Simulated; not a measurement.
# V_O (site 1) (0) in a 72-atom cell of ZnP2O6 (C2/c)

Aim: the structure, spin and electronic states of V_O (site 1) in ZnP2O6 (C2/c) with charge 0. The model is a cell of 72 host atoms with 1 O taken out.

Method: plane-wave PAW DFT, PBEsol; relaxation and single points of a defect supercell.

### Step 1. The starting structure

The cell holds 71 atoms: 8 Zn, 16 P and 47 O. Cell: a = 10.196 Å, b = 9.464 Å, c = 13.214 Å, α = 50.2°, β = 61.9°, γ = 84.4°. It derives from ZnP2O6 (space group C2/c). Nearest the centre at fractional (0.479, 0.676, 0.447): P13 at 1.51 Å, Zn6 at 2.04 Å, Zn3 at 2.22 Å, O50 at 2.54 Å, O61 at 2.55 Å, O29 at 2.59 Å, O67 at 2.75 Å, O69 at 2.81 Å.

Known beforehand: the electronic dielectric constant, (2.92, 3.00, 2.95), and the static one, principal values (6.01, 7.97, 7.97), from a response run on this crystal (DFPT, PBEsol) at that run's own cell.

The cell's shortest repeat is 9.5 Å.

### Step 2. Geometry, PBEsol

Each atom starts 0.05 Å or so off its site in a random direction. Forces are taken at one point at (¼, ¼, ¼).

File q0.relax/input.yaml:

```yaml
crystal:
  lattice:
    - [-1.57311879, 8.88955154, 4.73855647]
    - [8.20324943, 0.0, 4.7203215]
    - [9.77636822, 8.88955154, -0.01823498]
  atoms:
    - { symbol: Zn, position: [0.18413438, 0.06586562, 0.43413438] }
    - { symbol: Zn, position: [0.18413438, 0.06586562, 0.93413438] }
    - { symbol: Zn, position: [0.68413438, 0.56586562, 0.43413438] }
    - { symbol: Zn, position: [0.68413438, 0.56586562, 0.93413438] }
    - { symbol: Zn, position: [0.31586562, 0.43413438, 0.06586562] }
    - { symbol: Zn, position: [0.31586562, 0.43413438, 0.56586562] }
    - { symbol: Zn, position: [0.81586562, 0.93413438, 0.06586562] }
    - { symbol: Zn, position: [0.81586562, 0.93413438, 0.56586562] }
    - { symbol: P, position: [0.21996012, 0.02428816, 0.1899619] }
    - { symbol: P, position: [0.21996012, 0.02428816, 0.6899619] }
    - { symbol: P, position: [0.71996012, 0.52428816, 0.1899619] }
    - { symbol: P, position: [0.71996012, 0.52428816, 0.6899619] }
    - { symbol: P, position: [0.4399619, 0.81578982, 0.46996012] }
    - { symbol: P, position: [0.4399619, 0.81578982, 0.96996012] }
    - { symbol: P, position: [0.9399619, 0.31578982, 0.46996012] }
    - { symbol: P, position: [0.9399619, 0.31578982, 0.96996012] }
    - { symbol: P, position: [0.28003988, 0.47571184, 0.3100381] }
    - { symbol: P, position: [0.28003988, 0.47571184, 0.8100381] }
    - { symbol: P, position: [0.78003988, 0.97571184, 0.3100381] }
    - { symbol: P, position: [0.78003988, 0.97571184, 0.8100381] }
    - { symbol: P, position: [0.0600381, 0.68421018, 0.03003988] }
    - { symbol: P, position: [0.0600381, 0.68421018, 0.53003988] }
    - { symbol: P, position: [0.5600381, 0.18421018, 0.03003988] }
    - { symbol: P, position: [0.5600381, 0.18421018, 0.53003988] }
    - { symbol: O, position: [0.14922367, 0.0433204, 0.10707653] }
    - { symbol: O, position: [0.14922367, 0.0433204, 0.60707653] }
    - { symbol: O, position: [0.64922367, 0.5433204, 0.10707653] }
    - { symbol: O, position: [0.64922367, 0.5433204, 0.60707653] }
    - { symbol: O, position: [0.35707653, 0.95037941, 0.39922367] }
    - { symbol: O, position: [0.35707653, 0.95037941, 0.89922367] }
    - { symbol: O, position: [0.85707653, 0.45037941, 0.39922367] }
    - { symbol: O, position: [0.85707653, 0.45037941, 0.89922367] }
    - { symbol: O, position: [0.35077633, 0.4566796, 0.39292347] }
    - { symbol: O, position: [0.35077633, 0.4566796, 0.89292347] }
    - { symbol: O, position: [0.85077633, 0.9566796, 0.39292347] }
    - { symbol: O, position: [0.85077633, 0.9566796, 0.89292347] }
    - { symbol: O, position: [0.14292347, 0.54962059, 0.10077633] }
    - { symbol: O, position: [0.14292347, 0.54962059, 0.60077633] }
    - { symbol: O, position: [0.64292347, 0.04962059, 0.10077633] }
    - { symbol: O, position: [0.64292347, 0.04962059, 0.60077633] }
    - { symbol: O, position: [0.19737734, 0.14712822, 0.22947684] }
    - { symbol: O, position: [0.19737734, 0.14712822, 0.72947684] }
    - { symbol: O, position: [0.69737734, 0.64712822, 0.22947684] }
    - { symbol: O, position: [0.69737734, 0.64712822, 0.72947684] }
    - { symbol: O, position: [0.47947684, 0.6760176, 0.44737734] }
    - { symbol: O, position: [0.47947684, 0.6760176, 0.94737734] }
    - { symbol: O, position: [0.97947684, 0.1760176, 0.44737734] }
    - { symbol: O, position: [0.97947684, 0.1760176, 0.94737734] }
    - { symbol: O, position: [0.09663666, 0.44198595, 0.40989306] }
    - { symbol: O, position: [0.09663666, 0.44198595, 0.90989306] }
    - { symbol: O, position: [0.59663666, 0.94198595, 0.40989306] }
    - { symbol: O, position: [0.59663666, 0.94198595, 0.90989306] }
    - { symbol: O, position: [0.15989306, 0.80148433, 0.34663666] }
    - { symbol: O, position: [0.15989306, 0.80148433, 0.84663666] }
    - { symbol: O, position: [0.65989306, 0.30148433, 0.34663666] }
    - { symbol: O, position: [0.65989306, 0.30148433, 0.84663666] }
    - { symbol: O, position: [0.40336334, 0.05801405, 0.09010694] }
    - { symbol: O, position: [0.40336334, 0.05801405, 0.59010694] }
    - { symbol: O, position: [0.90336334, 0.55801405, 0.09010694] }
    - { symbol: O, position: [0.90336334, 0.55801405, 0.59010694] }
    - { symbol: O, position: [0.34010694, 0.69851567, 0.15336334] }
    - { symbol: O, position: [0.34010694, 0.69851567, 0.65336334] }
    - { symbol: O, position: [0.84010694, 0.19851567, 0.15336334] }
    - { symbol: O, position: [0.84010694, 0.19851567, 0.65336334] }
    - { symbol: O, position: [0.02052316, 0.8239824, 0.05262266] }
    - { symbol: O, position: [0.02052316, 0.8239824, 0.55262266] }
    - { symbol: O, position: [0.52052316, 0.3239824, 0.05262266] }
    - { symbol: O, position: [0.52052316, 0.3239824, 0.55262266] }
    - { symbol: O, position: [0.30262266, 0.35287178, 0.27052316] }
    - { symbol: O, position: [0.30262266, 0.35287178, 0.77052316] }
    - { symbol: O, position: [0.80262266, 0.85287178, 0.27052316] }
    - { symbol: O, position: [0.80262266, 0.85287178, 0.77052316] }
  supercell: [1, 1, 1]
  defects: [{ vacancy: 44 }]
basis:
  ecutwfc: 420
  xc_grid: 2
hamiltonian:
  xc: pbesol
kpoints:
  mp_grid: { grid: [1, 1, 1], shift: [0.25, 0.25, 0.25] }
scf:
  occupations: { method: fixed }
  max_iter: 100
output:
  forces: true
  charged_corrections:
    epsilon: [2.92, 3.0, 2.95]
    static_epsilon: [[6.07, 0.0, -0.33], [0.0, 7.97, 0.0], [-0.33, 0.0, 7.91]]
relax:
  f_tol: 0.02
  max_steps: 80
  random_displacement: { amplitude: 0.05, seed: 1269 }
checkpoint:
  write: "../q0.relax.run"
  compress: false
  write_wavefunctions: true
  write_every: 100000
```

Run with:

```sh
dft run input.yaml --threads 4 --pin off --max-ram 7536MiB --backend cpu --events-out ev --progress --plain --runs-dir out
```

Numbers of over 12 decimals in the logs are rounded to 6 here.

What it wrote:

```text
[... repeated set-up lines and file paths are left out, and long positions are rounded to six places ...]
Engine: dft, aarch64-unknown-linux-gnu
Pseudopotentials: kind: paw
Pseudopotential: Zn, paw, valence charge 12, recommended cutoff 420 eV (normal), Zn.paw
Pseudopotential: P, paw, valence charge 5, recommended cutoff 420 eV (normal), P.paw
Pseudopotential: O, paw, valence charge 6, recommended cutoff 420 eV (normal), O.paw
Functional definition: PBEsol
  exchange = pbesol_x
  correlation = pbesol_c
Crystal: 71 atoms, lattice volume = 823.122 Å³
Basis set: ecut = 420 eV, 16069 PW (Γ), exchange–correlation on 144×128×180 points (8 copies of the dense FFT grid, shifted against one another)
Bands: 300, of which v1, the nominal top of the filled ones, is band 229 counted from 1 (228 counted from 0)
Symmetry: 1 space group operations
k-points: 1
Non-local potential: Zn, projectors of the file, l = 0: 2, l = 1: 2, l = 2: 3, l = 3: 1
Non-local potential: P, projectors of the file, l = 0: 2, l = 1: 2, l = 2: 2
Non-local potential: O, projectors of the file, l = 0: 2, l = 1: 2, l = 2: 1
PAW form: soft (Blöchl's): semilocal exchange-correlation on the pseudo side does not see the compensation charge
PAW frozen core: Zn, regenerated for the run's functional, and the local potential with it (the file was generated under x = pbe(κ = 0.804, μ = 0.219515), c = pbe(β = 0.066725))
PAW frozen core: P, regenerated for the run's functional, and the local potential with it (the file was generated under x = pbe(κ = 0.804, μ = 0.219515), c = pbe(β = 0.066725))
PAW frozen core: O, regenerated for the run's functional, and the local potential with it (the file was generated under x = pbe(κ = 0.804, μ = 0.219515), c = pbe(β = 0.066725))
PAW one-centre angular grid: Zn, 590 points (default); XC on 64 Gauss nodes
PAW one-centre angular grid: P, 110 points (default); XC on 64 Gauss nodes
PAW one-centre angular grid: O, 110 points (default); XC on 64 Gauss nodes
Initial density: superposition of atomic densities (neutral atoms: chi_scale 0, normalization atom), corrected by the library's trained network
Initial wavefunctions: pseudopotential atomic-orbital guess
Functional: x = pbesol(κ = 0.804, μ = 0.123457), c = pbesol(β = 0.046)
SCF iter   1: F=—  HF=-64471.000742 eV  |F-HF|=—  |Δ(HF+E_count)|=         —  Δρ=1.36e-2  dr2=1.25e0  ethr=1.77e-3  ⟨swp⟩=6.0  Hψ=1056  notcnv=0  defer=69
preconditioner: auto → Resta (q_TF=auto, 2.474 Å⁻¹)  ε∞=4.1  [insulator: Δε(μ)=3.615 eV  Ē_g=15.808 eV  n_scr=192 (ndim 8)  ℏωp=27.7 eV  f_vac=0.103  ε∞_Penn≈4.1]
SCF iter   2: F=—  HF=-64470.650645 eV  |F-HF|=—  |Δ(HF+E_count)|=   3.50e-1  Δρ=2.55e-3  dr2=5.07e-2  ethr=2.73e-4  ⟨swp⟩=3.0  Hψ=477  notcnv=0  defer=69
SCF iter   3: F=—  HF=-64470.646211 eV  |F-HF|=—  |Δ(HF+E_count)|=   4.43e-3  Δρ=1.22e-3  dr2=1.82e-2  ethr=1.11e-5  ⟨swp⟩=4.0  Hψ=420  notcnv=0  defer=69
SCF iter   4: F=—  HF=-64470.644941 eV  |F-HF|=—  |Δ(HF+E_count)|=   1.27e-3  Δρ=6.18e-4  dr2=3.44e-3  ethr=3.97e-6  ⟨swp⟩=4.0  Hψ=365  notcnv=0  defer=69
SCF iter   5: F=—  HF=-64470.644403 eV  |F-HF|=—  |Δ(HF+E_count)|=   5.38e-4  Δρ=1.95e-4  dr2=3.75e-4  ethr=7.50e-7  ⟨swp⟩=3.0  Hψ=487  notcnv=0  defer=69
SCF iter   6: F=—  HF=-64470.644484 eV  |F-HF|=—  |Δ(HF+E_count)|=   8.13e-5  Δρ=1.46e-4  dr2=1.29e-4  ethr=8.18e-8  ⟨swp⟩=3.0  Hψ=490  notcnv=0  defer=69
SCF iter   7: F=—  HF=-64470.644471 eV  |F-HF|=—  |Δ(HF+E_count)|=   1.24e-5  Δρ=3.54e-5  dr2=1.05e-5  ethr=2.82e-8  ⟨swp⟩=3.0  Hψ=437  notcnv=0  defer=69
SCF iter   8: F=-64470.644483 eV  HF=-64470.644483 eV  |F-HF|=1.83e-7  |Δ(HF+E_count)|=   1.12e-5  Δρ=1.84e-5  dr2=2.64e-6  ethr=2.18e-9  ⟨swp⟩=5.0  Hψ=1000  notcnv=0
SCF 1 converged in 8 iterations: F = -64470.644483 eV  dr2 = 2.64e-6
  greatest PAW one-centre occupation: 0.993 electrons in one spin orbital (limit 2), on the Zn atom at site 1 (counted from 0), in its partial waves of l = 2
relax step   1: F+E_penalty+E_count = -64470.64448282 eV  Δ(F+E_penalty+E_count) = +0.000e0 eV  max|allowed force component| = 5.350e0 eV/Å  Δτ_max = 0.0000 Å  (8 SCF iters, dr2 threshold 1.00e-5 eV, accepted)
[... the SCF cycles and remarks between the steps are left out from here to the last step ...]
relax step   2: F+E_penalty+E_count = -64472.37194567 eV  Δ(F+E_penalty+E_count) = -1.727e0 eV  max|allowed force component| = 2.983e0 eV/Å  Δτ_max = 0.1303 Å  (6 SCF iters, dr2 threshold 1.00e-4 eV, accepted)
relax step   3: F+E_penalty+E_count = -64473.24005061 eV  Δ(F+E_penalty+E_count) = -8.681e-1 eV  max|allowed force component| = 7.255e-1 eV/Å  Δτ_max = 0.2000 Å  (7 SCF iters, dr2 threshold 1.00e-4 eV, accepted)
relax step   4: F+E_penalty+E_count = -64473.47024947 eV  Δ(F+E_penalty+E_count) = -2.302e-1 eV  max|allowed force component| = 3.701e-1 eV/Å  Δτ_max = 0.2000 Å  (7 SCF iters, dr2 threshold 3.29e-5 eV, accepted)
relax step   5: F+E_penalty+E_count = -64473.51566183 eV  Δ(F+E_penalty+E_count) = -4.541e-2 eV  max|allowed force component| = 5.379e-1 eV/Å  Δτ_max = 0.2000 Å  (8 SCF iters, dr2 threshold 8.56e-6 eV, accepted)
relax step   6: F+E_penalty+E_count = -64473.52388884 eV  Δ(F+E_penalty+E_count) = -8.227e-3 eV  max|allowed force component| = 7.698e-1 eV/Å  Δτ_max = 0.1763 Å  (7 SCF iters, dr2 threshold 7.53e-5 eV, accepted)
relax step   7: F+E_penalty+E_count = -64473.55920718 eV  Δ(F+E_penalty+E_count) = -3.532e-2 eV  max|allowed force component| = 8.434e-2 eV/Å  Δτ_max = 0.0665 Å  (5 SCF iters, dr2 threshold 1.00e-4 eV, accepted)
relax step   8: F+E_penalty+E_count = -64473.56033794 eV  Δ(F+E_penalty+E_count) = -1.131e-3 eV  max|allowed force component| = 2.420e-2 eV/Å  Δτ_max = 0.0068 Å  (6 SCF iters, dr2 threshold 4.45e-7 eV, accepted)
relax step   9: F+E_penalty+E_count = -64473.56086351 eV  Δ(F+E_penalty+E_count) = -5.256e-4 eV  max|allowed force component| = 2.970e-2 eV/Å  Δτ_max = 0.0131 Å  (7 SCF iters, accepted)
relax step  10: F+E_penalty+E_count = -64473.56062764 eV  Δ(F+E_penalty+E_count) = +2.359e-4 eV  max|allowed force component| = 1.841e-2 eV/Å  Δτ_max = 0.0125 Å  (7 SCF iters, rejected (line search))
SCF iter   1: F=—  HF=-64473.562187 eV  |F-HF|=—  |Δ(HF+E_count)|=         —  Δρ=8.93e-4  dr2=2.94e-3  ethr=7.41e-6  ⟨swp⟩=6.0  Hψ=606  notcnv=0  defer=69
SCF iter   2: F=—  HF=-64473.561181 eV  |F-HF|=—  |Δ(HF+E_count)|=   1.01e-3  Δρ=4.25e-4  dr2=6.36e-4  ethr=6.42e-7  ⟨swp⟩=2.0  Hψ=437  notcnv=0  defer=69
SCF iter   3: F=—  HF=-64473.560972 eV  |F-HF|=—  |Δ(HF+E_count)|=   2.09e-4  Δρ=9.13e-5  dr2=4.69e-5  ethr=1.39e-7  ⟨swp⟩=2.0  Hψ=420  notcnv=0  defer=68
SCF iter   4: F=—  HF=-64473.560982 eV  |F-HF|=—  |Δ(HF+E_count)|=   9.85e-6  Δρ=3.40e-5  dr2=6.75e-6  ethr=1.03e-8  ⟨swp⟩=3.0  Hψ=514  notcnv=0  defer=68
SCF iter   5: F=—  HF=-64473.560983 eV  |F-HF|=—  |Δ(HF+E_count)|=   4.00e-7  Δρ=1.50e-5  dr2=1.46e-6  ethr=1.47e-9  ⟨swp⟩=2.0  Hψ=416  notcnv=0  defer=68
SCF iter   6: F=—  HF=-64473.560982 eV  |F-HF|=—  |Δ(HF+E_count)|=   7.76e-8  Δρ=4.36e-6  dr2=1.56e-7  ethr=3.18e-10  ⟨swp⟩=2.0  Hψ=457  notcnv=0  defer=68
SCF iter   7: F=-64473.560982 eV  HF=-64473.560982 eV  |F-HF|=4.15e-10  |Δ(HF+E_count)|=   5.95e-9  Δρ=1.52e-6  dr2=1.95e-8  ethr=2.18e-11  ⟨swp⟩=5.0  Hψ=976  notcnv=0
SCF 11 converged in 7 iterations: F = -64473.560982 eV  dr2 = 1.95e-8
relax step  11: F+E_penalty+E_count = -64473.56098243 eV  Δ(F+E_penalty+E_count) = -1.189e-4 eV  max|allowed force component| = 1.511e-2 eV/Å  Δτ_max = 0.0037 Å  (7 SCF iters, accepted)
NSCF: frozen V_eff on 1 k-points
the band table was solved once a step of the walk had ended and its energy, with any forces and stress, was formed, with the checks that follow a solve (1431 applications of the Hamiltonian). They found nothing against the state; [...]
SCF converged after 7 iterations
Free energy (F): -64473.560982 eV
Harris-Foulkes:  -64473.560982 eV  (|F-HF|=4.15e-10)
Internal energy: -64473.560982 eV  (E = F + TS)
E sigma→0 (E₀):  -64473.560982 eV
Fermi energy:    4.958122 eV
--- Per-component energies (eV) ---
  E_band       = -1165.878345
  E_kinetic    = 10610.928043
  E_local      = -38073.172908  (includes V_loc(G=0)·N_el)
  E_nonlocal   = 7759.506978
  E_hartree    = 14722.635924
  E_xc         = -5498.460768
  E_vxc        = -5802.656886  (∫ρ·V_xc dr)
  E_paw        = -30440.642721  (= ΣΔE_a)
  E_vpaw       = -5105.868105  (= ΣTr[D̂ρ^β])
  E_aug_tail   = 0.114364  (compensation charges beyond the density's cutoff)
  E_ewald      = -23563.244804
  E_core_change = 8.774908  (= ΣΔE_core)
  E_smearing   = -0.000000  (= −TS)
  E_closure    = 0.000000  (closes the sum)
  Σ components = -64473.560982   (vs F -64473.560982, Δ=0.00e0)
--- Forces (eV/Å), atoms counted from 1 ---
  atom   1  Zn     0.00274848    -0.00402764    -0.00307981
  atom   2  Zn    -0.00099588    -0.00612573    -0.00135144
  atom   3  Zn     0.00037372    -0.00430231     0.00465534
  [... 2 atoms left out ...]
  atom   6  Zn     0.00596163     0.00285875    -0.00095425
  [... 6 atoms left out ...]
  atom  13  P     -0.00802637     0.00606856     0.00094858
  [... 15 atoms left out ...]
  atom  29  O     -0.00438966     0.00257048     0.00611456
  [... 13 atoms left out ...]
  atom  43  O     -0.00530131    -0.00117095    -0.00108169
  [... 6 atoms left out ...]
  atom  50  O      0.00339683    -0.00395368    -0.00599503
  [... 10 atoms left out ...]
  atom  61  O     -0.00336321    -0.00284917     0.00215401
  [... 5 atoms left out ...]
  atom  67  O      0.00017333     0.00108589    -0.00410326
  [... 1 atom left out ...]
  atom  69  O      0.00336521     0.00155961     0.00238255
  atom  70  O      0.00793303    -0.00268658    -0.00083556
  [... 1 atom left out ...]
  max |Σ_I F_I| component: 2.09e-5 eV/Å
--- Band table (eV) ---
  k-point 0: bands = ["-17.4318", "-17.3416", "-17.2829", "-17.0541", [... 292 left out ...] "15.1987", "15.3190", "15.3646", "15.4207"]
--- Relaxed structure (11 steps of the walk, 10 accepted, 0 SCFs on fresh bases) ---
  F+E_penalty+E_count = -64473.56098243 eV   max|allowed force component| = 1.511e-2 eV/Å
  atoms:
    - { symbol: Zn, position: [0.190233, 0.063238, 0.434373] }
    - { symbol: Zn, position: [0.184906, 0.068450, 0.932710] }
    - { symbol: Zn, position: [0.703912, 0.562353, 0.431229] }
    [... 2 atoms left out ...]
    - { symbol: Zn, position: [0.319726, 0.438968, 0.567284] }
    [... 6 atoms left out ...]
    - { symbol: P, position: [0.432504, 0.796754, 0.467467] }
    [... 15 atoms left out ...]
    - { symbol: O, position: [0.351644, 0.942129, 0.396203] }
    [... 13 atoms left out ...]
    - { symbol: O, position: [0.698667, 0.647980, 0.230330] }
    [... 6 atoms left out ...]
    - { symbol: O, position: [0.587462, 0.938462, 0.411245] }
    [... 10 atoms left out ...]
    - { symbol: O, position: [0.331618, 0.699957, 0.653768] }
    [... 5 atoms left out ...]
    - { symbol: O, position: [0.525902, 0.335886, 0.547436] }
    [... 1 atom left out ...]
    - { symbol: O, position: [0.302201, 0.358863, 0.765723] }
    - { symbol: O, position: [0.792968, 0.847639, 0.275605] }
    [... 1 atom left out ...]
```

The job ended after 1.8 min (4 threads of Arm Neoverse V2, shared host; peak memory 1.7 GiB; 6.9 min of CPU time).

The steps of the relaxation:

```
step  energy less that of the first step (eV)  largest force component (eV/Å)
   1                                   0.0000                          5.3500
   2                                  -1.7275                          2.9832
   3                                  -2.5956                          0.7255
   4                                  -2.8258                          0.3701
   5                                  -2.8712                          0.5379
   6                                  -2.8794                          0.7698
   7                                  -2.9147                          0.0843
   8                                  -2.9159                          0.0242
   9                                  -2.9164                          0.0297
  10                                  -2.9161                          0.0184
  11                                  -2.9165                          0.0151
```

Relaxation step 10 was tried and not accepted.

The atoms that moved most (Å, from the sites as typed, ahead of the random displacement, the mean shift of all atoms taken out):

```
atom      dx      dy      dz  length
 P13  -0.166  -0.094  -0.125   0.228
 Zn3  -0.085   0.145   0.077   0.185
 O29  -0.086  -0.080  -0.065   0.134
 P19   0.045  -0.062  -0.079   0.110
 O31  -0.069   0.062   0.053   0.107
 O40   0.063   0.030   0.074   0.101
 O50   0.002  -0.075  -0.060   0.096
 O67   0.042  -0.003   0.082   0.092
```

The largest force component ends at 0.0151 eV/Å, within the tolerance of 0.02 eV/Å. The energy fell by 2.92 eV, counted from the randomly displaced start.

The atoms nearest to the centre after the run:

```
atom  distance (Å)
 P13         1.329
 Zn6         1.981
 Zn3         2.406
 O50         2.476
 O29         2.550
 O61         2.570
 O67         2.678
 O70         2.731
 O69         2.772
```

(Continued in part 2 of 2.)

[Logs are printed without paths, hosts, clocks, repeated set-up lines and the standing remarks that a program may print on its own settings, such as how far it seeks lower states.]

[Hosts, paths, dates, database ids (printed as entryN), source tags and the programs' standing remarks are cut or masked in the printed files.]

[A defect's name tells the site on which it was built; relaxed atoms can leave that site.]

[For some hosts the program warned that the k-mesh of the response run may be too coarse for force constants and the static dielectric constant; such warnings are not shown here.]
